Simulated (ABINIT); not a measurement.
An input for ABINIT 10.8.3 (Ba2SrWO6 (R-3)):

```
acell 3*1.0 Angstrom
rprim 
  3.108866162398 1.794904715713 4.968253647208
  -3.108866162398 1.794904715713 4.968253647208
  0.000000000000 -3.589809431492 4.968253647184
ntypat 4
znucl 56 38 74 8
natom 10
typat 1 1 2 3 4 4 4 4 4 4
xred 
  0.746828000000 0.746828000000 0.746828000000
  0.253172000000 0.253172000000 0.253172000000
  0.000000000000 0.000000000000 0.000000000000
  0.500000000000 0.500000000000 0.500000000000
  0.782256000000 0.285898000000 0.660721000000
  0.714102000000 0.339279000000 0.217744000000
  0.285898000000 0.660721000000 0.782256000000
  0.660721000000 0.782256000000 0.285898000000
  0.339279000000 0.217744000000 0.714102000000
  0.217744000000 0.714102000000 0.339279000000
pp_dirpath "pseudos"
pseudos "Ba.upf, Sr.upf, W.upf, O.upf"
ecut 36
ngkpt 2 2 2
nshiftk 1
shiftk 0 0 0
kptopt 1
chksymbreak 0
iscf -2
irdden 1
istwfk *1
nband 212
nbdbuf 18
tolwfr 1e-09
nstep 60
prtvol 0
indata_prefix "in"
outdata_prefix "out"
tmpdata_prefix "tmp"
```

```sh
OMP_NUM_THREADS=1 mpirun -n 8 abinit run.abi > log
```

Question: Estimate wall time and host memory on 8 MPI ranks of Arm Neoverse V2, shared host.

It took 4.7 min; on shared hardware allow 2.4 min to 9.5 min. Peak host memory was 0.82 GiB.

[Paths, hosts, dates, memory and timing lines, banners, echoed tables and standing remarks are left out of the program output.]

[Logs are printed without paths, hosts, clocks, repeated set-up lines and the standing remarks that a program may print on its own settings, such as how far it seeks lower states.]

[Runs of the session that timed out or met a known fault of the program may be left out.]

[Hosts, paths, dates, database ids (printed as entryN), source tags and the programs' standing remarks are cut or masked in the printed files.]

[G0W0 gaps are taken among the corrected bands and points alone; a level outside them can change the order at an edge.]

[Where the unnamed code stands beside ABINIT at settings called matched, ABINIT's density can come from a denser mesh and the files from another edition; pairs whose starting gaps differed by over 0.03 eV were left out, so agreement reads better than it is.]
